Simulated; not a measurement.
# The gap of ZrO2 (P2_1/c): a ladder of methods and an error budget

Aim: a best estimate of the quasiparticle gap of ZrO2 (P2_1/c), with each correction and its cost laid out.

Program: an electronic-structure code. Level of theory: density functionals, hybrids, G0W0, plane waves, PAW. Results are calculated unless marked as measured.

**Experimental background.**

- Gap 4.61 eV: direct optical gap from Tauc plot, main transition; UV-vis diffuse reflectance, Tauc plot; powder (white zirconia pyrolysed in air at 900 C, about 1% tetragonal, some free carbon) (“Dominating role of crystal structure over defect chemistry in black and white zirconia on visible light photocatalytic activity”, 2018, pmc:5882956).

- Gap 4.85 eV: direct optical gap from Tauc plot, main transition; UV-vis diffuse reflectance, Tauc plot; powder (white zirconia pyrolysed in air at 1400 C, pure monoclinic) (“Dominating role of crystal structure over defect chemistry in black and white zirconia on visible light photocatalytic activity”, 2018, pmc:5882956).

Report form: the programs' logs are mostly left out.

In doubt: masses and optical values from hybrid runs of this build are listed as unsure (steps 10, 11), which bears on the screening that GW takes from such a start.

## Step 1: The starting structure

The structure is monoclinic, space group P2_1/c (No. 14). The conventional cell has a = 5.149 Å, b = 5.202 Å, c = 5.323 Å, α = 90.00°, β = 99.16°, γ = 90.00°. Nearest to Zr lie 7 O at 2.05 to 2.27 Å. Nearest to O lie 4 Zr at 2.15 to 2.27 Å. O has 3 Zr at 2.05 to 2.16 Å nearest. Farther neighbours and most contacts between anions are not listed.

The cell and positions come from the Crystallography Open Database and are kept as given unless a step says otherwise. The default PAW set here is soft_2. Its files were made with PBE.

## Step 2: LDA bands

Levels along a band path, at the cheap level, show where the edges lie and whether the meshes to come will hold them.

This step: DFT, LDA, plane waves, PAW.

input.yaml reads:

```yaml
crystal:
  lattice:
    - [5.1487, 0.0, 0.0]
    - [0.0, 5.2023, 0.0]
    - [-0.8477618041, 0.0, 5.2551587544]
  atoms:
    - { symbol: Zr, position: [0.2762, 0.0397, 0.209] }
    - { symbol: Zr, position: [0.7238, 0.5397, 0.291] }
    - { symbol: Zr, position: [0.7238, 0.9603, 0.791] }
    - { symbol: Zr, position: [0.2762, 0.4603, 0.709] }
    - { symbol: O, position: [0.449, 0.7559, 0.4792] }
    - { symbol: O, position: [0.551, 0.2559, 0.0208] }
    - { symbol: O, position: [0.551, 0.2441, 0.5208] }
    - { symbol: O, position: [0.449, 0.7441, 0.9792] }
    - { symbol: O, position: [0.0694, 0.3315, 0.3463] }
    - { symbol: O, position: [0.9306, 0.8315, 0.1537] }
    - { symbol: O, position: [0.9306, 0.6685, 0.6537] }
    - { symbol: O, position: [0.0694, 0.1685, 0.8463] }
kpoints:
  mp_grid: { grid: [4, 4, 4] }
  band_path:
    path:
      - [0.0, 0.0, 0.0]
      - [0.0, 0.5, 0.0]
      - [0.0, 0.5, 0.5]
      - [0.0, 0.0, 0.5]
      - [0.0, 0.0, 0.0]
      - [-0.5, 0.0, 0.5]
      - [-0.5, 0.5, 0.5]
      - [0.0, 0.5, 0.0]
      - [-0.5, 0.5, 0.0]
      - [-0.5, 0.0, 0.0]
      - [0.0, 0.0, 0.0]
    npoints: 10
hamiltonian:
  xc: lda
scf:
  occupations: { method: fermi_dirac, width: 0.02 }
  n_extra_bands: 8
output:
  eigenvalues: true
```

Run with:

```console
$ dft run input.yaml --threads 32 --pin off --max-ram 129024MiB --backend cuda --events-out ev --progress --plain --runs-dir out --devices 1 --max-vram 157GiB  # rebuilt from the run's record
```

The job ended after 1.9 s (1 × NVIDIA GB200 with 32 threads of Arm Neoverse V2, shared host; peak memory 1.1 GiB; 4.2 s of CPU time).

Numbers from this step:

```
filled bands         : 48
gap                  : 3.555 eV
valence top at       : Γ
conduction bottom at : Y_2
least direct gap     : 3.629 eV
```

The gap is indirect, with the least direct gap 0.07 eV higher.

Electronic bands along the path, in eV, zero at the top of the highest nominally filled band:

```csv
point,band 45,band 46,band 47,band 48,band 49,band 50,band 51,band 52
Γ,-0.60,-0.51,-0.22,0.00,3.91,4.29,4.56,4.83
halfway,-0.86,-0.76,-0.29,-0.21,4.33,4.42,4.61,4.69
Z,-0.83,-0.83,-0.43,-0.43,4.42,4.42,4.81,4.81
halfway,-0.80,-0.80,-0.53,-0.53,4.36,4.36,4.60,4.60
D,-0.90,-0.90,-0.65,-0.65,4.27,4.27,4.42,4.42
halfway,-0.77,-0.77,-0.60,-0.60,4.18,4.18,4.56,4.56
B,-0.76,-0.76,-0.47,-0.47,4.16,4.16,4.46,4.46
halfway,-0.65,-0.57,-0.39,-0.24,3.99,4.32,4.32,4.76
Γ,-0.60,-0.51,-0.22,0.00,3.91,4.29,4.56,4.83
halfway,-0.88,-0.64,-0.54,-0.17,4.07,4.09,4.47,4.79
A,-0.95,-0.95,-0.48,-0.48,3.75,3.75,4.82,4.82
halfway,-0.79,-0.79,-0.64,-0.64,3.81,3.81,4.71,4.71
E,-1.02,-1.02,-0.71,-0.71,3.98,3.98,4.53,4.53
halfway,-0.99,-0.99,-0.61,-0.61,4.16,4.16,4.72,4.72
Z,-0.83,-0.83,-0.43,-0.43,4.42,4.42,4.81,4.81
halfway,-0.83,-0.83,-0.61,-0.61,4.25,4.25,4.67,4.67
C2,-0.94,-0.94,-0.57,-0.57,4.20,4.20,4.53,4.53
halfway,-0.87,-0.66,-0.61,-0.35,3.85,4.08,4.59,4.80
Y2,-0.72,-0.56,-0.42,-0.07,3.55,4.45,4.49,4.67
halfway,-0.69,-0.56,-0.50,-0.04,3.88,4.15,4.48,4.70
Γ,-0.60,-0.51,-0.22,0.00,3.91,4.29,4.56,4.83
```

## Step 3: LDA+SOC

Spin-orbit coupling can split or shift the edges; a non-collinear run measures by how much.

This step: DFT, LDA with spin-orbit coupling, plane waves, PAW.

input.yaml: that of step 2 with these lines changed.

```diff
@@ -26,10 +26,7 @@
       - [0.0, 0.0, 0.5]
-      - [0.0, 0.0, 0.0]
       - [-0.5, 0.0, 0.5]
       - [-0.5, 0.5, 0.5]
-      - [0.0, 0.5, 0.0]
       - [-0.5, 0.5, 0.0]
       - [-0.5, 0.0, 0.0]
-      - [0.0, 0.0, 0.0]
-    npoints: 10
+    npoints: 1
 hamiltonian:
@@ -37,4 +34,7 @@
 scf:
-  occupations: { method: fermi_dirac, width: 0.02 }
-  n_extra_bands: 8
+  occupations: { method: fixed }
+  n_extra_bands: 16
+magnetization:
+  noncollinear: true
+  spin_orbit: true
 output:
```

The job ended after 2 s (1 × NVIDIA GB200 with 32 threads; peak memory 1.3 GiB).

This step gave:

```yaml
gap: 3.555 eV
valence_top_at: Γ
conduction_bottom_at: Y_2
least_direct_gap: 3.630 eV
```

The gap is that of LDA.

## Step 4: HSE06

The screened hybrid is the usual rung above semilocal functionals: a quarter of exact exchange, cut off beyond a few ångström.

This step: DFT, HSE06, plane waves, PAW.

input.yaml: that of step 3 with these lines changed.

```diff
@@ -32,9 +32,6 @@
 hamiltonian:
-  xc: lda
+  xc: hse06
 scf:
   occupations: { method: fixed }
-  n_extra_bands: 16
-magnetization:
-  noncollinear: true
-  spin_orbit: true
+  n_extra_bands: 8
 output:
```

Wall time 9.4 s (1 × NVIDIA GB200 with 32 threads); peak memory 1.8 GiB.

This step gave:

- gap: 5.218 eV
- valence top at: Γ
- conduction bottom at: Y_2
- least direct gap: 5.294 eV

The gap stands +1.66 eV against LDA.

## Step 5: HSE06+SOC

This step: DFT, HSE06 with spin-orbit coupling, plane waves, PAW.

input.yaml: that of step 4 with these lines changed.

```diff
@@ -35,3 +35,6 @@
   occupations: { method: fixed }
-  n_extra_bands: 8
+  n_extra_bands: 16
+magnetization:
+  noncollinear: true
+  spin_orbit: true
 output:
```

The job ended after 40 s (1 × NVIDIA GB200 with 32 threads; peak memory 5.1 GiB; 9.7 min of CPU time).

Numbers from this step:

| Property | Result |
| --- | --- |
| gap | 5.219 eV |
| valence top at | Γ |
| conduction bottom at | Y_2 |
| least direct gap | 5.294 eV |

The gap is that of HSE06.

## Step 6: G0W0, 4×4×4 mesh, 473 empty bands, screening to 130 eV, hard PAW files

G0W0 replaces the xc potential by the self-energy, built once from these orbitals. Only a window of levels is corrected, while the sums run over the empty bands that the input names. This step takes hard PAW files.

This step: G0W0 on LDA, plane waves, PAW.

input.yaml: that of step 5 with these lines changed.

```diff
@@ -20,22 +20,12 @@
   mp_grid: { grid: [4, 4, 4] }
-  band_path:
-    path:
-      - [0.0, 0.0, 0.0]
-      - [0.0, 0.5, 0.0]
-      - [0.0, 0.5, 0.5]
-      - [0.0, 0.0, 0.5]
-      - [-0.5, 0.0, 0.5]
-      - [-0.5, 0.5, 0.5]
-      - [-0.5, 0.5, 0.0]
-      - [-0.5, 0.0, 0.0]
-    npoints: 1
 hamiltonian:
-  xc: hse06
+  xc: lda
+  pseudopotentials: { kind: paw, source: dft }
 scf:
   occupations: { method: fixed }
-  n_extra_bands: 16
-magnetization:
-  noncollinear: true
-  spin_orbit: true
-output:
-  eigenvalues: true
+gw:
+  n_empty_bands: 473
+  ecut_chi: 130.0
+  qp_bands: [v4, c4]
+  qp_kpoints: band_edges
+  screening: { model: contour_deformation }
```

Elapsed: 38 s, on 1 × NVIDIA GB200 with 32 threads; peak memory 5.9 GiB.

Numbers from this step:

```yaml
bands_summed: 521
rpa_eps_infinity_on_this_mesh_eigenvalues: 4.860, 5.305, 5.325
plane_waves_in_the_screening_matrix: 465
g0w0_gap_on_the_mesh: 5.189 eV
k_of_the_valence_top: 0, 0, 0
k_of_the_conduction_bottom: -0.5, 0, 0
starting_gap_on_the_mesh: 3.555 eV
least_direct_g0w0_gap_on_the_computed_points: 5.267 eV
```

The gap on the mesh goes from 3.56 eV to 5.19 eV, a correction of +1.63 eV. Between the two edge states, bare exchange in place of the xc potential would open the gap by 11.11 eV, and correlation takes back 9.48 eV.

## Step 7: G0W0, 4×4×4 mesh, 972 empty bands, screening to 210 eV, hard PAW files

Another rung: the empty bands reach about as high as the screening cutoff, so the two stay in balance.

input.yaml: that of step 6 with these lines changed.

```diff
@@ -26,4 +26,4 @@
 gw:
-  n_empty_bands: 473
-  ecut_chi: 130.0
+  n_empty_bands: 972
+  ecut_chi: 210.0
   qp_bands: [v4, c4]
```

Wall time 100 s (1 × NVIDIA GB200 with 32 threads); peak memory 9.9 GiB.

Numbers from this step:

| Property | Result |
| --- | --- |
| bands summed | 1020 |
| RPA ε∞ on this mesh (eigenvalues) | 4.845, 5.288, 5.304 |
| plane waves in the screening matrix | 973 |
| G0W0 gap on the mesh | 5.285 eV |
| k of the valence top | 0, 0, 0 |
| k of the conduction bottom | -0.5, 0, 0 |
| starting gap on the mesh | 3.555 eV |
| least direct G0W0 gap on the computed points | 5.359 eV |

Against the run with 4×4×4 mesh, 473 empty bands, screening to 130 eV, hard PAW files, the gap moves by +0.10 eV.

## Step 8: G0W0, 4×4×4 mesh, 1916 empty bands, screening to 330 eV, hard PAW files

input.yaml: that of step 7 with these lines changed.

```diff
@@ -26,4 +26,4 @@
 gw:
-  n_empty_bands: 972
-  ecut_chi: 210.0
+  n_empty_bands: 1916
+  ecut_chi: 330.0
   qp_bands: [v4, c4]
```

Elapsed: 5 min, on 1 × NVIDIA GB200 with 32 threads; peak memory 26 GiB; 19 min of CPU time.

Numbers from this step:

| Quantity | Value |
| --- | --- |
| bands summed | 1964 |
| RPA ε∞ on this mesh (eigenvalues) | 4.839, 5.281, 5.298 |
| plane waves in the screening matrix | 1897 |
| q-points in the mesh | 64 |
| G0W0 gap on the mesh | 5.363 eV |
| k of the valence top | 0, 0, 0 |
| k of the conduction bottom | -0.5, 0, 0 |
| starting gap on the mesh | 3.555 eV |
| Z at the valence top | 0.7395 |
| Z at the conduction bottom | 0.8009 |
| least direct G0W0 gap on the computed points | 5.434 eV |

Against the run with 4×4×4 mesh, 972 empty bands, screening to 210 eV, hard PAW files, the gap moves by +0.08 eV.

Limits: finite bands, cutoff and mesh; no spin-orbit coupling. v1 is the top filled band, c1 the lowest empty one. Levels before and after the correction, in eV, zero at the valence-band top of each column:

```csv
,conduction bottom,valence top
Kohn-Sham,3.56,0.00
G0W0,5.36,0.00
```

```csv
,level,occupation,energy (eV)
Kohn-Sham,Γ v3,2,-0.508
Kohn-Sham,Γ v2,2,-0.220
Kohn-Sham,Γ v1,2,0.000
Kohn-Sham,Γ c1,0,3.911
Kohn-Sham,Γ c2,0,4.292
Kohn-Sham,Γ c3,0,4.560
Kohn-Sham,(-0.5 0 0) v3,2,-0.562
Kohn-Sham,(-0.5 0 0) v2,2,-0.423
Kohn-Sham,(-0.5 0 0) v1,2,-0.075
Kohn-Sham,(-0.5 0 0) c1,0,3.555
Kohn-Sham,(-0.5 0 0) c2,0,4.452
Kohn-Sham,(-0.5 0 0) c3,0,4.494
G0W0,Γ v3,2,-0.545
G0W0,Γ v2,2,-0.252
G0W0,Γ v1,2,0.000
G0W0,Γ c1,0,5.735
G0W0,Γ c2,0,6.220
G0W0,Γ c3,0,6.403
G0W0,(-0.5 0 0) v3,2,-0.589
G0W0,(-0.5 0 0) v2,2,-0.443
G0W0,(-0.5 0 0) v1,2,-0.071
G0W0,(-0.5 0 0) c1,0,5.363
G0W0,(-0.5 0 0) c2,0,6.320
G0W0,(-0.5 0 0) c3,0,6.354
```

How the two edges are built up, in eV (the quasiparticle level is the starting level plus Σx plus Σc less Vxc):

```csv
run,edge,start,Σx,Σc,Vxc,Z,QP
521 bands,valence top,10.07,-25.64,4.52,-20.72,0.75,9.66
521 bands,conduction bottom,13.62,-10.99,-4.96,-17.18,0.80,14.85
1020 bands,valence top,10.07,-25.64,4.26,-20.72,0.74,9.40
1020 bands,conduction bottom,13.62,-10.99,-5.12,-17.18,0.80,14.69
1964 bands,valence top,10.07,-25.64,4.07,-20.72,0.74,9.21
1964 bands,conduction bottom,13.62,-10.99,-5.24,-17.18,0.80,14.57
```

## Step 9: G0W0@LDA, 6×6×6 mesh, 473 empty bands, screening to 130 eV, hard PAW files

A second mesh at equal bands and cutoff isolates the sampling error. Bands and cutoff differ from the step before, so it is read against an earlier run that matches them.

input.yaml: that of step 8 with these lines changed.

```diff
@@ -19,3 +19,3 @@
 kpoints:
-  mp_grid: { grid: [4, 4, 4] }
+  mp_grid: { grid: [6, 6, 6] }
 hamiltonian:
@@ -26,4 +26,4 @@
 gw:
-  n_empty_bands: 1916
-  ecut_chi: 330.0
+  n_empty_bands: 473
+  ecut_chi: 130.0
   qp_bands: [v4, c4]
```

It took 5.5 min on 1 × NVIDIA GB200 with 32 threads; peak memory 11 GiB; 20 min of CPU time.

This step gave:

| Quantity | Value |
| --- | --- |
| bands summed | 521 |
| RPA ε∞ on this mesh (eigenvalues) | 4.859, 5.303, 5.324 |
| plane waves in the screening matrix | 465 |
| G0W0 gap on the mesh | 5.188 eV |
| k of the valence top | 0, 0, 0 |
| k of the conduction bottom | -0.5, 0, 0 |
| starting gap on the mesh | 3.555 eV |
| least direct G0W0 gap on the computed points | 5.260 eV |

Against the run with 4×4×4 mesh, 473 empty bands, screening to 130 eV, hard PAW files, the gap moves by −0.0002 eV.

## Step 10: G0W0@HSE06, 4×4×4 mesh, 972 empty bands, screening to 210 eV, hard PAW files

The same correction from a different start measures what one shot leaves open. Bands and cutoff differ from the step before, so it is read against an earlier run that matches them.

This step: G0W0 on HSE06, plane waves, PAW.

input.yaml: that of step 9 with these lines changed.

```diff
@@ -19,5 +19,5 @@
 kpoints:
-  mp_grid: { grid: [6, 6, 6] }
+  mp_grid: { grid: [4, 4, 4] }
 hamiltonian:
-  xc: lda
+  xc: hse06
   pseudopotentials: { kind: paw, source: dft }
@@ -26,4 +26,4 @@
 gw:
-  n_empty_bands: 473
-  ecut_chi: 130.0
+  n_empty_bands: 972
+  ecut_chi: 210.0
   qp_bands: [v4, c4]
```

Elapsed: 6.4 min, on 1 × NVIDIA GB200 with 32 threads; peak memory 11 GiB; 17 min of CPU time.

Numbers from this step:

* bands summed: 1020
* RPA ε∞ on this mesh (eigenvalues): 3.799, 4.058, 4.088
* plane waves in the screening matrix: 973
* G0W0 gap on the mesh: 5.808 eV
* k of the valence top: 0, 0, 0
* k of the conduction bottom: -0.5, 0, 0
* starting gap on the mesh: 5.219 eV
* least direct G0W0 gap on the computed points: 5.887 eV

Against the run with 4×4×4 mesh, 972 empty bands, screening to 210 eV, hard PAW files on LDA, the gap moves by +0.52 eV, while the start moved by +1.66 eV.

## Step 11: G0W0@PBE0, 4×4×4 mesh, 972 empty bands, screening to 210 eV, hard PAW files

This step: G0W0 on PBE0, plane waves, PAW.

input.yaml: that of step 10 with these lines changed.

```diff
@@ -21,3 +21,3 @@
 hamiltonian:
-  xc: hse06
+  xc: pbe0
   pseudopotentials: { kind: paw, source: dft }
```

It took 6.4 min on 1 × NVIDIA GB200 with 32 threads; peak memory 11 GiB; 17 min of CPU time.

Numbers from this step:

* bands summed: 1020
* RPA ε∞ on this mesh (eigenvalues): 3.611, 3.841, 3.872
* plane waves in the screening matrix: 973
* G0W0 gap on the mesh: 6.037 eV
* k of the valence top: 0, 0, 0
* k of the conduction bottom: -0.5, 0, 0
* starting gap on the mesh: 5.982 eV
* least direct G0W0 gap on the computed points: 6.117 eV

Against the run with 4×4×4 mesh, 972 empty bands, screening to 210 eV, hard PAW files on HSE06, the gap moves by +0.23 eV, while the start moved by +0.76 eV.

## Step 12: The ladder

Times are wall times on 1 × NVIDIA GB200 with 32 threads of Arm Neoverse V2, shared host, good to a factor of about two. G0W0 rows are gaps on the mesh, lowered by the amount that the mesh misses the start's edges, a rough step that assumes the same correction there.

```csv
level,gap (eV),least direct gap (eV),time
LDA,3.55,3.63,1.9 s
LDA+SOC,3.56,3.63,2 s
HSE06,5.22,5.29,9.4 s
HSE06+SOC,5.22,5.29,40 s
"G0W0@LDA (473 empty bands, hard PAW)",5.19,-,38 s
"G0W0@LDA (972 empty bands, hard PAW)",5.28,-,100 s
"G0W0@LDA (1916 empty bands, hard PAW)",5.36,-,5 min
"G0W0@LDA (473 empty bands, 6×6×6, hard PAW)",5.19,-,5.5 min
"G0W0@HSE06 (972 empty bands, hard PAW)",5.81,-,6.4 min
"G0W0@PBE0 (972 empty bands, hard PAW)",6.04,-,6.4 min
```

## Step 13: Adding up the best estimate

```csv
term,eV,running total (eV)
"G0W0 on the mesh, top rung",5.363,5.363
"to the limit, by a line in one over the bands through the two top rungs",+0.084,5.447
shift on 6×6×6 less that on 4×4×4,−0.0002,5.447
"spin-orbit change, from LDA",+0.001,5.448
```

Changes that are not added in, each against a run with equal bands and cutoff:

```csv
change,eV
start HSE06,+0.52
start PBE0,+0.75
```

## Step 14: Summary of results

```json
{
 "LDA gap": "3.55 eV, indirect",
 "HSE06": "5.22 eV",
 "G0W0, top rung on the mesh": "5.36 eV",
 "best estimate, G0W0@LDA with spin-orbit change": "5.45 eV",
 "GW settings of the top rung": "4×4×4 mesh, 1916 empty bands, screening to 330 eV, hard PAW files",
 "known limits": "one-shot GW, static lattice"
}
```

**Reading.** The best estimate for G0W0@LDA is 5.45 eV, indirect by LDA+SOC, against 3.56 eV at the start (both with spin-orbit coupling). The pair of rungs below gives a limit −0.06 eV away. Of the changes left open the largest, +0.75 eV, comes from starting at PBE0. Among the functionals HSE06 comes nearest: −0.23 eV from the estimate. All runs took 26 min, 97 % of it in G0W0. Against experiment, by the best estimate: the direct gap of 5.52 eV lies +0.91 eV from the measured 4.61 eV (direct, 2018); the direct gap of 5.52 eV lies +0.67 eV from the measured 4.85 eV (direct, 2018). An exciton line or allowed optical edge lies below the quasiparticle gap by the binding energy; a forbidden edge can push the onset above it. The calculation has static nuclei and no excitons; a measured gap holds zero-point and thermal motion, which mostly lowers it. A miss this large is more than these effects usually give: tightly bound excitons can cover part of it, absorption edges can read low, one-shot GW can overshoot, and the runs shown don't tell these apart. Since the estimate itself misses experiment by 0.79 eV, nearness to it is no verdict on a functional.

[Paths, hosts, dates, memory and timing lines, banners, echoed tables and standing remarks are left out of the program output.]

[Logs are printed without paths, hosts, clocks, repeated set-up lines and the standing remarks that a program may print on its own settings, such as how far it seeks lower states.]

[Runs of the session that timed out or met a known fault of the program may be left out.]

[Cells called generated may have been cut or substituted from an entry of the Crystallography Open Database or the Materials Project.]

[Hosts, paths, dates, database ids (printed as entryN), source tags and the programs' standing remarks are cut or masked in the printed files.]
